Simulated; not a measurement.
In doubt: masses and optical values from hybrid runs of this build are listed as unsure (in some of the runs), which bears on the screening that GW takes from such a start.

HgS (P3_221), computed twice by G0W0.

It takes space group P3_221 (No. 154, trigonal). The conventional cell has a = 4.431 Å, b = 4.431 Å, c = 9.746 Å, α = 90.00°, β = 90.00°, γ = 120.00°. Hg has 2 S at 2.39 Å nearest. Nearest to S lie 2 Hg at 2.39 Å. Farther neighbours and most contacts between anions are not listed.

```xyz
6
Lattice="4.4307 0.0000 0.0000 -2.2154 3.8371 0.0000 0.0000 0.0000 9.7456" Properties=species:S:1:pos:R:3 pbc="T T T"
Hg    1.0702    0.0000    6.4971
Hg    1.6802    2.9103    0.0000
Hg   -0.5351    0.9269    3.2485
S     2.4080    0.0000    1.6243
S     1.0113    1.7517    4.8728
S    -1.2040    2.0854    8.1213
```

The cell and positions are those that the Materials Project relaxed with its own functionals (PBE, PBE+U or r2SCAN), kept fixed. Spin-orbit coupling is left out unless a run names it. PAW set soft_2, made with PBE.

The first (start HSE06, 6×6×2 mesh, 457 empty bands, screening to 114 eV; 1 × NVIDIA H100 80GB HBM3 (shared by 3 runs) with 3 threads of AMD EPYC 7R13 (Zen 3), shared host) gave, on its mesh: starting gap 2.63 eV, G0W0 gap 3.16 eV, RPA ε∞ (mean) 4.87, 1.8 min.

**Question.** The second changes start from HSE06 to PBE and frequency model from contour deformation to plasmon pole. What does it give?

It gave: starting gap 1.70 eV, G0W0 gap 2.73 eV, RPA ε∞ (mean) 6.27, 45 s. The G0W0 gap moves by −0.42 eV, −0.93 eV from the start and +0.51 eV from the correction. Σc changes by +0.24 eV at the valence top and +0.17 eV at the conduction bottom, and Σx − Vxc between them by +0.58 eV.

Limits: not at the basis limit; no spin-orbit coupling.

[Paths, hosts, dates, memory and timing lines, banners, echoed tables and standing remarks are left out of the program output.]

[Logs are printed without paths, hosts, clocks, repeated set-up lines and the standing remarks that a program may print on its own settings, such as how far it seeks lower states.]

[Runs of the session that timed out or met a known fault of the program may be left out.]

[Cells called generated may have been cut or substituted from an entry of the Crystallography Open Database or the Materials Project.]

[Hosts, paths, dates, database ids (printed as entryN), source tags and the programs' standing remarks are cut or masked in the printed files.]
